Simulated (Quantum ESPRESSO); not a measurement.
# Plane-wave count, real-space grid and wave-function memory for Mn₂As

## Problem

A plane-wave calculation is set up for tetragonal Mn₂As, with six atoms in the cell. Before it is started, one wants to know how much memory its wave functions take and which cutoff drives that figure. The cell, the two cutoffs and the numbers of states and k-points are enough for an estimate. The structure goes back to an entry of the Crystallography Open Database.

| quantity | symbol | value | unit | origin |
| --- | --- | --- | --- | --- |
| volume of the cell | $V$ | 89.18 | Å³ | from the cell |
| length of cell vector 1 | $∣a_1∣$ | 3.769 | Å | from the cell |
| length of cell vector 2 | $∣a_2∣$ | 3.769 | Å | from the cell |
| length of cell vector 3 | $∣a_3∣$ | 6.278 | Å | from the cell |
| cutoff of the wave functions | $E_c$ | 544.2 | eV | setting of the run |
| cutoff of the density | $E_\rho$ | 3810 | eV | setting of the run |
| potentials | $\text{set}$ | GBRV 1.5 LDA | – | setting of the run |
| states at each k-point | $N_b$ | 47 | – | computed [1] |
| irreducible k-points | $N_k$ | 75 | – | computed [1] |
| spin channels | $N_s$ | 1 | – | setting of the run |
| hardware | $\text{host}$ | Intel(R) Xeon(R) 6975P-C (Granite Rapids), 4 processes in 4 pools of k-points | – | computed [1] |

[1] Computed: Quantum ESPRESSO 7.5, DFT, LDA, plane waves with GBRV 1.5 LDA potentials, no spin-orbit coupling.

Constants: $\hbar^2/2m_0$ = 3.81 eV Å².

1. How many reciprocal-lattice vectors does the density need?
2. How many grid points are needed along each cell vector, how far apart do they lie, and what share of the grid does the density sphere fill?
3. How much memory do the wave functions take at all k-points together?
4. The run has one spin channel, but Mn₂As is an antiferromagnet whose magnetic cell is doubled along $a_3$. How would the answers change if that order were included?

## Solution

### The sphere of the density

A plane wave belongs to the basis if its kinetic energy lies below the cutoff, $\hbar^2G^2/2m_0\le E$. The allowed vectors therefore fill a sphere. Each owns a volume $(2\pi)^3/V$ of reciprocal space, so that

$$N=\frac{4\pi G^3/3}{(2\pi)^3/V}=\frac{VG^3}{6\pi^2}.$$

The approximation is to replace a count of lattice points by a volume.

The product of a wave function and its conjugate contains differences of two vectors, which reach twice the radius of the wave-function sphere. This requires $E_\rho=4E_c$. The augmentation charges of ultrasoft potentials vary faster in space and need more. Here the ratio is

$$\frac{E_\rho}{E_c}=\frac{3810\ \text{eV}}{544.2\ \text{eV}}=7.00.$$

The radius of the density sphere is

$$G_\rho=\sqrt{\frac{3810\ \text{eV}}{3.81\ \text{eV Å}^2}}=31.623\ \text{Å}^{-1},$$

and the number of vectors follows:

$$N_G=\frac{89.18\ \text{Å}^3\times(31.623\ \text{Å}^{-1})^3}{6\pi^2}=\frac{2.820\times10^{6}}{6\pi^2}=47620.$$

### The box around the sphere

For a reciprocal-lattice vector, $\mathbf G\cdot\mathbf a_i=2\pi m_i$ with integer $m_i$. Since $|\mathbf G\cdot\mathbf a_i|\le G_\rho|a_i|$, the index is bounded by $G_\rho|a_i|/2\pi$:

$$m_1=m_2\le\frac{31.623\times3.769}{2\pi}=18.97,\qquad m_3\le\frac{31.623\times6.278}{2\pi}=31.60.$$

The largest integers are 18 and 31. Indices from $-m_i$ to $m_i$ need $2m_i+1$ points, which is 37 and 63. Fast Fourier transforms work best on products of small primes, so each number is raised to the next one with no prime factor above 5. This gives

$$n_1=n_2=40,\qquad n_3=64.$$

The points lie $3.769/40=0.094$ Å apart along the short axes and $6.278/64=0.098$ Å apart along the long one.

The sphere fills the share

$$f=\frac{47620}{40\times40\times64}=0.465$$

of the grid. A sphere fills $\pi/6$, about 0.52, of the rectangular box that just encloses it; the rest of the loss comes from rounding the grid upwards.

The two directions differ in their margin. An index of 19 along $a_1$ would still fit on 40 points. An index of 32 along $a_3$ would need 65 points, which the rule raises to 72, and an axis little more than one per cent longer would bring this about.

### Memory of the wave functions

The number of vectors scales as $E^{3/2}$, so the smaller sphere holds

$$N_{pw}=\frac{N_G}{(E_\rho/E_c)^{3/2}}=\frac{47620}{7.00^{3/2}}=2570$$

plane waves at each k-point. The density cutoff cancels here: at fixed $E_c$, a larger $E_\rho$ refines the grid but leaves the wave functions as they are. Their size is driven by $E_c$ and grows as $E_c^{3/2}$.

A complex number in double precision takes 16 bytes. One k-point needs $16\times2570\times47=1.933\times10^6$ bytes, and all of them need

$$M_\psi=\frac{16N_{pw}N_bN_kN_s}{2^{20}}=\frac{1.933\times10^6\times75\times1}{2^{20}}=138\ \text{MiB}.$$

### Against the program's own figures

The reference is the Quantum ESPRESSO run with the same cell and cutoffs. Its cell holds between one and two electrons more than neutral Mn₂As, which changes neither the sphere nor the grid.

| quantity | estimate | reference | unit | estimate less reference |
| --- | --- | --- | --- | --- |
| vectors of the density, against the program's count | 47620 | 47547 (a) | – | +73 (+0.2 %) |
| grid along vector 1, against the grid used | 40 | 40 (a) | – | 0 |
| grid along vector 2, against the grid used | 40 | 40 (a) | – | 0 |
| grid along vector 3, against the grid used | 64 | 64 (a) | – | 0 |
| wave functions, beside the peak memory of the run | 138 | 580 (a) | MiB | −442 (−76 %) |

(a) Full calculation, as in [1].

The vector count agrees within the scatter of lattice points about a volume estimate. In this tetragonal lattice, vectors enter the sphere in symmetry-related sets of up to 16, so a difference of 73 amounts to a handful of sets at the surface. The grid agrees exactly.

The last row compares a part with a whole. The peak of 580 MiB also covers grids, augmentation tables, mixing history and work arrays, and it need not include all the wave functions, since these may be kept on disk.

A single complex array on the grid takes less than 2 MB, so a few of them explain little. The augmentation tables are a stronger candidate. With of order a hundred pairs of projectors for a transition metal, each tabulated on all $N_G$ vectors, such a table would take of order 100 MB. The four processes work on separate k-points, so each would hold its own copy, whereas the wave functions are divided among them. That these tables set the peak is a conjecture. For a cell this small, $M_\psi$ is no guide to the total memory.

### What the agreement says about Mn₂As

The matching counts test geometry, not bonding or magnetism: any crystal with this cell and these cutoffs would give the same sphere and grid. The substance enters the memory through the number of states and, above all, through the magnetic order that this run leaves out.

Doubling the cell along $a_3$ doubles $V$, and with it $N_G$ and $N_{pw}$. It also doubles the number of states and, nearly enough, the grid points along that axis. Two spin channels bring another factor of two.

The k-mesh can be halved along $a_3$, from 8 divisions to 4. Inversion then leaves 3 distinct planes of k-points instead of 5, provided that the order keeps the in-plane symmetry. The wave functions grow by $2\times2\times2\times3/5$, or roughly five times. An antiferromagnetic calculation of Mn₂As thus needs about twice the density vectors and five times the wave-function storage found here.

Cost of the run (Quantum ESPRESSO's pw.x, SCF, LDA, Mn2As, 6 atoms, charge -1.6, k-mesh 8×8×8, cutoff 544.2 eV): 69 s of wall time on 4 MPI ranks of Intel Xeon 6975P-C (Granite Rapids), shared host.
